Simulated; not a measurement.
## The substitutional impurity P_S in ZnS (F-43m) at charge +1

Wanted: the geometry of P_S at charge +1 in ZnS (F-43m), and the states that it brings. We take a cell of 54 host atoms with 1 S taken out and 1 P put in.

Main program and level: unnamed code; plane-wave PAW DFT, r2SCAN; relaxation and single points of a defect supercell at fixed charge in a uniform background.

## (1) Set-up

The cell holds 54 atoms: 27 Zn, 26 S and 1 P. Its edges and angles: a = 11.435 Å, b = 11.435 Å, c = 11.435 Å, α = 60.0°, β = 60.0°, γ = 60.0°. It derives from ZnS (space group F-43m). Nearest the centre at fractional (0.250, 0.583, 0.583): P10 at 0.00 Å, Zn35 at 2.33 Å, Zn17 at 2.33 Å, Zn29 at 2.33 Å, Zn33 at 2.33 Å, S16 at 3.81 Å, S12 at 3.81 Å, S52 at 3.81 Å. The cell carries charge +1.

The host's dielectric constants go in as inputs: 6.09 for the electrons alone, 9.21 with the ions, computed on the host (DFPT, PBEsol, on the r2SCAN cell), and a cell off the functional's own equilibrium shifts the ionic part.

The cell's shortest repeat is 11.4 Å.

The run is spin-polarised, with the moment locked to 2 μB.

## (2) Relaxation, r2SCAN

Each atom starts 0.05 Å or so off its site in a random direction: a symmetric start keeps its symmetry, and would miss off-centre moves and Jahn–Teller distortions. Forces are taken at one point at (¼, ¼, ¼). The cell holds 1 electron fewer than the neutral one, with a uniform background that keeps it neutral on the whole. The moment is locked at 2 μB to get this spin state; other moments, where tried, are runs of their own.

The input, qp1_M2.relax/input.yaml:

```yaml
crystal:
  lattice:
    - [0.0, 8.08548368, 8.08548368]
    - [8.08548368, 0.0, 8.08548368]
    - [8.08548368, 8.08548368, 0.0]
  atoms:
    - { symbol: Zn, position: [0.0, 0.0, 0.0] }
    - { symbol: S, position: [0.25, 0.25, 0.25] }
    - { symbol: Zn, position: [0.0, 0.0, 0.33333333] }
    - { symbol: S, position: [0.25, 0.25, 0.58333333] }
    - { symbol: Zn, position: [0.0, 0.0, 0.66666667] }
    - { symbol: S, position: [0.25, 0.25, 0.91666667] }
    - { symbol: Zn, position: [0.0, 0.33333333, 0.0] }
    - { symbol: S, position: [0.25, 0.58333333, 0.25] }
    - { symbol: Zn, position: [0.0, 0.33333333, 0.33333333] }
    - { symbol: P, position: [0.25, 0.58333333, 0.58333333] }
    - { symbol: Zn, position: [0.0, 0.33333333, 0.66666667] }
    - { symbol: S, position: [0.25, 0.58333333, 0.91666667] }
    - { symbol: Zn, position: [0.0, 0.66666667, 0.0] }
    - { symbol: S, position: [0.25, 0.91666667, 0.25] }
    - { symbol: Zn, position: [0.0, 0.66666667, 0.33333333] }
    - { symbol: S, position: [0.25, 0.91666667, 0.58333333] }
    - { symbol: Zn, position: [0.0, 0.66666667, 0.66666667] }
    - { symbol: S, position: [0.25, 0.91666667, 0.91666667] }
    - { symbol: Zn, position: [0.33333333, 0.0, 0.0] }
    - { symbol: S, position: [0.58333333, 0.25, 0.25] }
    - { symbol: Zn, position: [0.33333333, 0.0, 0.33333333] }
    - { symbol: S, position: [0.58333333, 0.25, 0.58333333] }
    - { symbol: Zn, position: [0.33333333, 0.0, 0.66666667] }
    - { symbol: S, position: [0.58333333, 0.25, 0.91666667] }
    - { symbol: Zn, position: [0.33333333, 0.33333333, 0.0] }
    - { symbol: S, position: [0.58333333, 0.58333333, 0.25] }
    - { symbol: Zn, position: [0.33333333, 0.33333333, 0.33333333] }
    - { symbol: S, position: [0.58333333, 0.58333333, 0.58333333] }
    - { symbol: Zn, position: [0.33333333, 0.33333333, 0.66666667] }
    - { symbol: S, position: [0.58333333, 0.58333333, 0.91666667] }
    - { symbol: Zn, position: [0.33333333, 0.66666667, 0.0] }
    - { symbol: S, position: [0.58333333, 0.91666667, 0.25] }
    - { symbol: Zn, position: [0.33333333, 0.66666667, 0.33333333] }
    - { symbol: S, position: [0.58333333, 0.91666667, 0.58333333] }
    - { symbol: Zn, position: [0.33333333, 0.66666667, 0.66666667] }
    - { symbol: S, position: [0.58333333, 0.91666667, 0.91666667] }
    - { symbol: Zn, position: [0.66666667, 0.0, 0.0] }
    - { symbol: S, position: [0.91666667, 0.25, 0.25] }
    - { symbol: Zn, position: [0.66666667, 0.0, 0.33333333] }
    - { symbol: S, position: [0.91666667, 0.25, 0.58333333] }
    - { symbol: Zn, position: [0.66666667, 0.0, 0.66666667] }
    - { symbol: S, position: [0.91666667, 0.25, 0.91666667] }
    - { symbol: Zn, position: [0.66666667, 0.33333333, 0.0] }
    - { symbol: S, position: [0.91666667, 0.58333333, 0.25] }
    - { symbol: Zn, position: [0.66666667, 0.33333333, 0.33333333] }
    - { symbol: S, position: [0.91666667, 0.58333333, 0.58333333] }
    - { symbol: Zn, position: [0.66666667, 0.33333333, 0.66666667] }
    - { symbol: S, position: [0.91666667, 0.58333333, 0.91666667] }
    - { symbol: Zn, position: [0.66666667, 0.66666667, 0.0] }
    - { symbol: S, position: [0.91666667, 0.91666667, 0.25] }
    - { symbol: Zn, position: [0.66666667, 0.66666667, 0.33333333] }
    - { symbol: S, position: [0.91666667, 0.91666667, 0.58333333] }
    - { symbol: Zn, position: [0.66666667, 0.66666667, 0.66666667] }
    - { symbol: S, position: [0.91666667, 0.91666667, 0.91666667] }
  host:
    repeats: [3, 3, 3]
    atoms:
      - { symbol: Zn, position: [0.0, 0.0, 0.0] }
      - { symbol: S, position: [0.75, 0.75, 0.75] }
total_charge: 1
basis:
  ecutwfc: 500
  xc_grid: 2
hamiltonian:
  xc: r2scan
  pseudopotentials: { kind: paw, paw: { folder: soft_1 } }
kpoints:
  mp_grid: { grid: [1, 1, 1], shift: [0.25, 0.25, 0.25] }
magnetization:
  spin_polarized: true
  initial_magnetization: 2
  spin_locking: { lock_magnetization: hard }
scf:
  occupations: { method: fixed }
  max_iter: 60
output:
  forces: true
  charged_corrections:
    epsilon: 6.09
    static_epsilon: 9.21
    defect_position: [0.25, 0.583333, 0.583333]
relax:
  f_tol: 0.02
  max_steps: 80
  random_displacement: { amplitude: 0.05, seed: 5978 }
checkpoint:
  write: "../qp1_M2.relax.run"
  compress: false
  write_wavefunctions: true
  write_every: 100000
```

Run with:

```sh
> dft run input.yaml --threads 4 --pin off --max-ram 15073MiB --backend cpu --events-out ev --progress --plain --runs-dir out
```

Numbers of over 12 decimals in the logs are rounded to 6 here.

The log of the run:

```text
[... repeated set-up lines and file paths are left out, and long positions are rounded to six places ...]
Warning: This run holds its total moment fixed (magnetization.spin_locking.lock_magnetization: hard) and mixes its density by anderson or broyden (scf.mixing.algorithm, typed or taken by auto). [...]
Engine: dft, aarch64-unknown-linux-gnu
Pseudopotentials: kind: paw
Pseudopotential: Zn, paw, valence charge 12, recommended cutoff 500 eV (meta_gga), soft_1/Zn.paw
Pseudopotential: S, paw, valence charge 6, recommended cutoff 500 eV (meta_gga), soft_1/S.paw
Pseudopotential: P, paw, valence charge 5, recommended cutoff 500 eV (meta_gga), soft_1/P.paw
Functional definition: r2SCAN
  parameter k0 = 0.174
  parameter k1 = 0.065
  parameter a1 = 4.9479
  exchange = r2scan_x(k0 = k0, k1 = k1, a1 = a1)
  correlation = r2scan_c
Crystal: 54 atoms, lattice volume = 1057.178 Å³
Basis set: ecut = 500 eV, 26813 PW (Γ), exchange–correlation on 180×180×180 points (8 copies of the dense FFT grid, shifted against one another)
Bands: 297, of which v1, the nominal top of the filled ones, is band 242 counted from 1 (241 counted from 0)
Symmetry: 1 space group operations
k-points: 1
Non-local potential: Zn, projectors of the file, l = 0: 2, l = 1: 2, l = 2: 3, l = 3: 1
Non-local potential: S, projectors of the file, l = 0: 2, l = 1: 2, l = 2: 1
Non-local potential: P, projectors of the file, l = 0: 2, l = 1: 2, l = 2: 1
PAW form: soft (Blöchl's): semilocal exchange-correlation on the pseudo side does not see the compensation charge
PAW frozen core: Zn, regenerated for the run's functional (the file was generated under x = pbe(κ = 0.804, μ = 0.219515), c = pbe(β = 0.066725))
PAW frozen core: S, regenerated for the run's functional (the file was generated under x = pbe(κ = 0.804, μ = 0.219515), c = pbe(β = 0.066725))
PAW frozen core: P, regenerated for the run's functional (the file was generated under x = pbe(κ = 0.804, μ = 0.219515), c = pbe(β = 0.066725))
PAW one-centre angular grid: Zn, 590 points (default); XC on 160 Gauss nodes
PAW one-centre angular grid: S, 302 points (default); XC on 160 Gauss nodes
PAW one-centre angular grid: P, 302 points (default); XC on 160 Gauss nodes
Initial density: superposition of atomic densities (chi_scale 0.1, normalization cell, long waves kept (reshape's long-wave potential 0.16 eV rms))
Starting moments: Σ|m| = 2 μB on 54 of 54 sites
Initial wavefunctions: pseudopotential atomic-orbital guess
Functional: x = r2scan, c = r2scan; τ floored in thin density (d = 2e-4 eV/Å³)
SCF iter   1: F=—  HF=-114160.264622 eV  |F-HF|=—  |Δ(HF+E_count)|=         —  Δρ=3.14e-2 (↑2.87e-2 ↓3.14e-2)  dr2=2.60e1  dr2_τ=9.93e-2  dr2_m=4.86e-2  M=2.000 μB ∫|m|=2.033 μB  β_m=1.20  ethr=3.10e-3  ⟨swp⟩=5.0  Hψ=2172  notcnv=0  defer=98
preconditioner: auto → Resta (q_TF=auto, 2.395 Å⁻¹)  ε∞=5.4  [insulator: Δε(μ)=0.363 eV  Ē_g=11.934 eV  n_scr=258 (ndim 8)  ℏωp=25.1 eV  f_vac=0.000  ε∞_Penn≈5.4]
spin=Collinear: Resta preconditioning applied to the charge; magnetization (m = ρ↑ − ρ↓) channel mixes plain (no charge-response kernel on spin).
SCF iter   2: F=—  HF=-114156.883779 eV  |F-HF|=—  |Δ(HF+E_count)|=    3.38e0  Δρ=1.71e-2 (↑1.71e-2 ↓1.62e-2)  dr2=9.26e0  dr2_τ=1.42e-2  dr2_m=1.25e-2  M=2.000 μB ∫|m|=2.257 μB  β_m=1.20  ethr=3.10e-3  ⟨swp⟩=2.0  Hψ=962  notcnv=0  defer=105  κ⁻¹=1.0e0(r=1)
SCF iter   3: F=—  HF=-114156.517517 eV  |F-HF|=—  |Δ(HF+E_count)|=   3.66e-1  Δρ=7.14e-3 (↑6.03e-3 ↓7.14e-3)  dr2=1.94e0  dr2_τ=5.43e-3  dr2_m=3.22e-2  M=2.000 μB ∫|m|=2.372 μB  β_m=1.20  ethr=1.91e-3  ⟨swp⟩=3.0  Hψ=1099  notcnv=0  defer=102  κ⁻¹=5.4e-2(r=2)
SCF iter   4: F=—  HF=-114156.456659 eV  |F-HF|=—  |Δ(HF+E_count)|=   6.09e-2  Δρ=5.30e-3 (↑5.02e-3 ↓5.30e-3)  dr2=1.30e0  dr2_τ=2.09e-3  dr2_m=1.88e-3  M=2.000 μB ∫|m|=2.290 μB  β_m=1.20  ethr=4.02e-4  ⟨swp⟩=2.0  Hψ=933  notcnv=0  defer=106  κ⁻¹=8.7e-3(r=3)
SCF iter   5: F=—  HF=-114156.476607 eV  |F-HF|=—  |Δ(HF+E_count)|=   1.99e-2  Δρ=2.29e-3 (↑2.09e-3 ↓2.29e-3)  dr2=2.36e-1  dr2_τ=1.43e-3  dr2_m=1.10e-2  M=2.000 μB ∫|m|=2.215 μB  β_m=1.20  ethr=2.68e-4  ⟨swp⟩=3.5  Hψ=938  notcnv=0  defer=106  κ⁻¹=3.1e-3(r=4)
SCF iter   6: F=—  HF=-114156.518496 eV  |F-HF|=—  |Δ(HF+E_count)|=   4.19e-2  Δρ=2.11e-3 (↑1.22e-3 ↓2.11e-3)  dr2=1.74e-1  dr2_τ=6.67e-4  dr2_m=4.68e-3  M=2.000 μB ∫|m|=2.213 μB  β_m=1.20  ethr=4.88e-5  ⟨swp⟩=2.0  Hψ=1084  notcnv=0  defer=106  κ⁻¹=8.5e-4(r=5)
SCF iter   7: F=—  HF=-114156.514399 eV  |F-HF|=—  |Δ(HF+E_count)|=   4.10e-3  Δρ=8.10e-4 (↑8.10e-4 ↓7.94e-4)  dr2=1.85e-2  dr2_τ=8.47e-5  dr2_m=3.55e-4  M=2.000 μB ∫|m|=2.232 μB  β_m=1.20  ethr=3.60e-5  ⟨swp⟩=3.5  Hψ=937  notcnv=0  defer=106  κ⁻¹=3.9e-4(r=6)
SCF iter   8: F=—  HF=-114156.513562 eV  |F-HF|=—  |Δ(HF+E_count)|=   8.37e-4  Δρ=4.28e-4 (↑4.05e-4 ↓4.28e-4)  dr2=6.22e-3  dr2_τ=2.40e-5  dr2_m=9.74e-5  M=2.000 μB ∫|m|=2.235 μB  β_m=1.20  ethr=3.82e-6  ⟨swp⟩=2.0  Hψ=932  notcnv=0  defer=106  κ⁻¹=1.7e-4(r=7)
SCF iter   9: F=—  HF=-114156.513399 eV  |F-HF|=—  |Δ(HF+E_count)|=   1.63e-4  Δρ=1.56e-4 (↑1.56e-4 ↓1.49e-4)  dr2=6.54e-4  dr2_τ=3.95e-6  dr2_m=5.85e-6  M=2.000 μB ∫|m|=2.233 μB  β_m=1.20  ethr=1.29e-6  ⟨swp⟩=2.0  Hψ=1029  notcnv=0  defer=106  κ⁻¹=1.9e-5(r=8)
SCF iter  10: F=—  HF=-114156.514325 eV  |F-HF|=—  |Δ(HF+E_count)|=   9.26e-4  Δρ=1.21e-4 (↑1.09e-4 ↓1.21e-4)  dr2=2.82e-4  dr2_τ=1.15e-6  dr2_m=3.77e-6  M=2.000 μB ∫|m|=2.234 μB  β_m=1.20  ethr=1.35e-7  ⟨swp⟩=2.0  Hψ=928  notcnv=0  defer=106  κ⁻¹=1.3e-5(r=8)
SCF iter  11: F=—  HF=-114156.514683 eV  |F-HF|=—  |Δ(HF+E_count)|=   3.59e-4  Δρ=7.61e-5 (↑7.41e-5 ↓7.61e-5)  dr2=1.64e-4  dr2_τ=3.63e-7  dr2_m=7.09e-7  M=2.000 μB ∫|m|=2.234 μB  β_m=1.20  ethr=5.83e-8  ⟨swp⟩=2.0  Hψ=925  notcnv=0  defer=106  κ⁻¹=9.9e-6(r=8)
SCF iter  12: F=—  HF=-114156.514644 eV  |F-HF|=—  |Δ(HF+E_count)|=   3.90e-5  Δρ=2.87e-5 (↑2.87e-5 ↓2.62e-5)  dr2=3.02e-5  dr2_τ=6.31e-8  dr2_m=1.46e-7  M=2.000 μB ∫|m|=2.234 μB  β_m=1.20  ethr=3.38e-8  ⟨swp⟩=2.0  Hψ=926  notcnv=0  defer=106  κ⁻¹=2.6e-6(r=8)
SCF iter  13: F=—  HF=-114156.514616 eV  |F-HF|=—  |Δ(HF+E_count)|=   2.87e-5  Δρ=1.54e-5 (↑1.36e-5 ↓1.54e-5)  dr2=2.68e-6  dr2_τ=2.10e-8  dr2_m=1.07e-7  M=2.000 μB ∫|m|=2.234 μB  β_m=1.20  ethr=2.07e-9  ⟨swp⟩=4.5  Hψ=2003  notcnv=0  κ⁻¹=1.2e-5(r=8)
SCF iter  14: F=-114156.514629 eV  HF=-114156.514624 eV  |F-HF|=4.49e-6  |Δ(HF+E_count)|=   8.68e-6  Δρ=9.18e-6 (↑9.15e-6 ↓9.18e-6)  dr2=1.02e-6  dr2_τ=6.01e-9  dr2_m=3.05e-9  M=2.000 μB ∫|m|=2.234 μB  ethr=5.54e-10  ⟨swp⟩=4.0  Hψ=1773  notcnv=0
SCF 1 converged in 14 iterations: F = -114156.514629 eV  dr2 = 1.02e-6
[...]
SCF iter   4: F=—  HF=-114157.103871 eV  |F-HF|=—  |Δ(HF+E_count)|=   2.66e-5  Δρ=3.33e-5 (↑3.27e-5 ↓3.33e-5)  dr2=4.24e-5  dr2_τ=9.60e-8  dr2_m=1.57e-7  M=2.000 μB ∫|m|=2.227 μB  β_m=1.20  ethr=3.34e-8  ⟨swp⟩=2.0  Hψ=929  notcnv=0  defer=99  κ⁻¹=2.0e-3(r=3)
SCF iter   5: F=—  HF=-114157.104512 eV  |F-HF|=—  |Δ(HF+E_count)|=   6.41e-4  Δρ=2.21e-5 (↑2.15e-5 ↓2.21e-5)  dr2=1.12e-5  dr2_τ=5.97e-8  dr2_m=2.83e-7  M=2.000 μB ∫|m|=2.228 μB  β_m=1.20  ethr=8.76e-9  ⟨swp⟩=2.0  Hψ=929  notcnv=0  defer=99  κ⁻¹=1.8e-3(r=4)
SCF iter   6: F=—  HF=-114157.104518 eV  |F-HF|=—  |Δ(HF+E_count)|=   5.66e-6  Δρ=1.03e-5 (↑6.21e-6 ↓1.03e-5)  dr2=5.83e-6  dr2_τ=1.70e-8  dr2_m=1.25e-7  M=2.000 μB ∫|m|=2.227 μB  β_m=1.20  ethr=2.32e-9  ⟨swp⟩=2.0  Hψ=961  notcnv=0  defer=99  κ⁻¹=6.1e-4(r=5)
SCF iter   7: F=—  HF=-114157.104517 eV  |F-HF|=—  |Δ(HF+E_count)|=   1.53e-7  Δρ=5.50e-6 (↑5.50e-6 ↓4.99e-6)  dr2=1.78e-6  dr2_τ=2.23e-9  dr2_m=1.25e-8  M=2.000 μB ∫|m|=2.227 μB  β_m=1.20  ethr=1.20e-9  ⟨swp⟩=2.0  Hψ=927  notcnv=0  defer=99  κ⁻¹=2.5e-4(r=6)
SCF iter   8: F=—  HF=-114157.104517 eV  |F-HF|=—  |Δ(HF+E_count)|=   7.06e-8  Δρ=2.40e-6 (↑1.77e-6 ↓2.40e-6)  dr2=3.39e-7  dr2_τ=1.42e-9  dr2_m=1.08e-8  M=2.000 μB ∫|m|=2.227 μB  β_m=1.20  ethr=3.68e-10  ⟨swp⟩=2.0  Hψ=929  notcnv=0  defer=99  κ⁻¹=2.7e-5(r=7)
SCF iter   9: F=-114157.104517 eV  HF=-114157.104517 eV  |F-HF|=2.14e-8  |Δ(HF+E_count)|=   1.70e-9  Δρ=1.04e-6 (↑1.03e-6 ↓1.04e-6)  dr2=4.43e-8  dr2_τ=1.38e-10  dr2_m=4.10e-10  M=2.000 μB ∫|m|=2.227 μB  ethr=2.07e-11  ⟨swp⟩=3.0  Hψ=2493  notcnv=0
SCF 7 converged in 9 iterations: F = -114157.104517 eV  dr2 = 4.43e-8
relax step   7: F+E_penalty+E_count = -114157.10451746 eV  Δ(F+E_penalty+E_count) = -9.409e-4 eV  max|allowed force component| = 1.724e-2 eV/Å  Δτ_max = 0.0086 Å  (9 SCF iters, accepted)
NSCF: frozen V_eff on 1 k-points
the band table was solved once a step of the walk had ended and its energy, with any forces and stress, was formed, with the checks that follow a solve (2606 applications of the Hamiltonian). They found nothing against the state; [...]
iter 1 solved again at ethr=9.18e-12 eV; its pass at ethr=3.10e-3 eV (dr2=4.44e-8 eV) is discarded
SCF iter   1: F=—  HF=-114157.104517 eV  |F-HF|=—  |Δ(HF+E_count)|=         —  Δρ=1.04e-6 (↑1.03e-6 ↓1.04e-6)  dr2=4.43e-8  dr2_τ=1.39e-10  dr2_m=4.12e-10  M=2.000 μB ∫|m|=2.227 μB  β_m=1.20  ethr=9.18e-12  ⟨swp⟩=1.0  Hψ=1652  notcnv=0
SCF iter   2: F=-114157.104517 eV  HF=-114157.104517 eV  |F-HF|=1.21e-8  |Δ(HF+E_count)|=   1.61e-8  Δρ=8.04e-7 (↑7.98e-7 ↓8.04e-7)  dr2=2.80e-8  dr2_τ=6.66e-11  dr2_m=7.01e-11  M=2.000 μB ∫|m|=2.227 μB  ethr=9.15e-12  ⟨swp⟩=3.5  Hψ=1519  notcnv=0
SCF 8 converged in 2 iterations: F = -114157.104517 eV  dr2 = 2.80e-8
NSCF: frozen V_eff on 1 k-points
the band table was solved once a step of the walk had ended and its energy, with any forces and stress, was formed, with the checks that follow a solve (1805 applications of the Hamiltonian). They found nothing against the state; [...]
SCF converged after 2 iterations
Stability not checked: this state was not tested for a lower state beside it, because the mixer in use, unlike msr1, does not test its closes by its own steps (another_mixer; see scf.mixing.algorithm and scf.lower_state_search)
Magnetization: 2.0000 μB (243.0000 up, 241.0000 down)
Absolute magnetization: 2.2370 μB (∫|ρ↑−ρ↓|, with the PAW one-centre terms)
Spin contamination: 0.0069 ħ² per cell (⟨S²⟩ above its minimum at these occupations)
Per-site moments (μB) at R_I (Å): [(0.000908933, 0.958309), (0.013432, 0.958760), (0.00295174, 0.955395), [... 51 left out ...]
Free energy (F): -114157.104517 eV
Harris-Foulkes:  -114157.104517 eV  (|F-HF|=1.21e-8)
Internal energy: -114157.104517 eV  (E = F + TS)
E sigma→0 (E₀):  -114157.104517 eV
Fermi energy:    5.570107 (↑ 5.570107, ↓ 5.398566) eV
--- Per-component energies (eV) ---
  E_band       = -43.413961
  E_kinetic    = 6755.767264
  E_local      = -61261.000032  (includes V_loc(G=0)·N_el)
  E_nonlocal   = 23226.853444
  E_hartree    = 23424.691405
  E_xc         = -4131.317063
  E_vxc        = -3755.980450  (∫ρ·V_xc dr)
  E_paw        = -68343.197603  (= ΣΔE_a)
  E_vpaw       = -12040.559844  (= ΣTr[D̂ρ^β])
  E_aug_tail   = 0.001849  (compensation charges beyond the density's cutoff)
  E_vtau       = 182.122581  (kinetic-family band-sum trace: ∫τ·v_τ [+ j·A + Jᵃ·Aᵃ] dr)
  E_ewald      = -33821.028349
  E_core_change = -7.875432  (= ΣΔE_core)
  E_smearing   = -0.000000  (= −TS)
  E_closure    = 0.000000  (closes the sum)
  E_deformation_potential = 11.926701  (in the stress; not in F)
  Σ components = -114157.104517   (vs F -114157.104517, Δ=0.00e0)
--- Forces (eV/Å), atoms counted from 1 ---
  atom   1  Zn    -0.00041483    -0.00056545    -0.00280427
  atom   2  S      0.00202270     0.00273798    -0.00033617
  [... 7 atoms left out ...]
  atom  10  P      0.00228300     0.00751329     0.01377626
  [... 1 atom left out ...]
  atom  12  S     -0.01368558    -0.01723212    -0.00200650
  [... 3 atoms left out ...]
  atom  16  S     -0.01310577    -0.00171670    -0.01257132
  atom  17  Zn     0.00206051     0.00094010     0.00083598
  [... 10 atoms left out ...]
  atom  28  S     -0.00430907    -0.01212268    -0.01025030
  atom  29  Zn     0.00269435    -0.00700861     0.00334651
  [... 3 atoms left out ...]
  atom  33  Zn     0.00692303     0.00936551    -0.01404682
  [... 1 atom left out ...]
  atom  35  Zn     0.00591649     0.00109570    -0.00213059
  [... 12 atoms left out ...]
  atom  48  S     -0.00639548     0.00348688     0.00980573
  [... 3 atoms left out ...]
  atom  52  S     -0.00618198     0.00732038     0.00291693
  [... 2 atoms left out ...]
  max |Σ_I F_I| component: 1.29e-3 eV/Å
--- Charged-cell corrections in eV (Makov–Payne, q = +1.000 e, ε = 9.210) ---
  F (periodic)     = -114157.104517  (uncorrected; the corrections below are reported, never added to it)
  E_corr1          = +0.221642  (monopole, q²α_M/2εL)
  F Makov-Payne    = -114156.882875  (F + E_corr1; no measured alignment; for a localised charge, not one spread in a band: unchecked)
  no potential alignment in this run, which stands beside a crystal: run the host's input off dft write-host-input, and read the two finished runs by dft place-levels (neither reads a slab, a wire or a sheet, whose cell leaves a vacuum)
--- Band table (eV) ---
  k-point 0 ↑: bands = ["-8.0826", "-7.7038", "-7.5406", "-7.5405", [... 289 left out ...] "12.7691", "12.9082", "12.9086", "12.9369"]
  k-point 0 ↓: bands = ["-8.0330", "-7.6542", "-7.4699", "-7.4698", [... 289 left out ...] "12.8046", "12.9349", "12.9354", "12.9661"]
--- Relaxed structure (7 steps of the walk, 7 accepted, 0 SCFs on fresh bases) ---
  F+E_penalty+E_count = -114157.10451746 eV   max|allowed force component| = 1.724e-2 eV/Å
  atoms:
    - { symbol: Zn, position: [-0.000810, 3.64326435934816e-5, -2.637877404777436e-5] }
    - { symbol: S, position: [0.249443, 0.249588, 0.249526] }
    [... 7 atoms left out ...]
    - { symbol: P, position: [0.251080, 0.584670, 0.584655] }
    [... 1 atom left out ...]
    - { symbol: S, position: [0.250570, 0.584068, 0.917727] }
    [... 3 atoms left out ...]
    - { symbol: S, position: [0.250543, 0.917795, 0.584093] }
    - { symbol: Zn, position: [-0.005056, 0.665692, 0.665679] }
    [... 10 atoms left out ...]
    - { symbol: S, position: [0.584360, 0.584064, 0.584102] }
    - { symbol: Zn, position: [0.332282, 0.328273, 0.665944] }
    [... 3 atoms left out ...]
    - { symbol: Zn, position: [0.332415, 0.666143, 0.327952] }
    [... 1 atom left out ...]
    - { symbol: Zn, position: [0.333041, 0.666326, 0.666155] }
    [... 12 atoms left out ...]
    - { symbol: S, position: [0.917511, 0.583325, 0.916298] }
    [... 3 atoms left out ...]
    - { symbol: S, position: [0.917498, 0.916305, 0.583337] }
    [... 2 atoms left out ...]
```

Run time: 8.6 min. Hardware: 4 threads of Arm Neoverse V1, shared host; peak memory 4.9 GiB; 34 min of CPU time.

(Part 1 of 2 ends here.)

[Logs are printed without paths, hosts, clocks, repeated set-up lines and the standing remarks that a program may print on its own settings, such as how far it seeks lower states.]

[Hosts, paths, dates, database ids (printed as entryN), source tags and the programs' standing remarks are cut or masked in the printed files.]

[A defect's name tells the site on which it was built; relaxed atoms can leave that site.]

[For some hosts the program warned that the k-mesh of the response run may be too coarse for force constants and the static dielectric constant; such warnings are not shown here.]
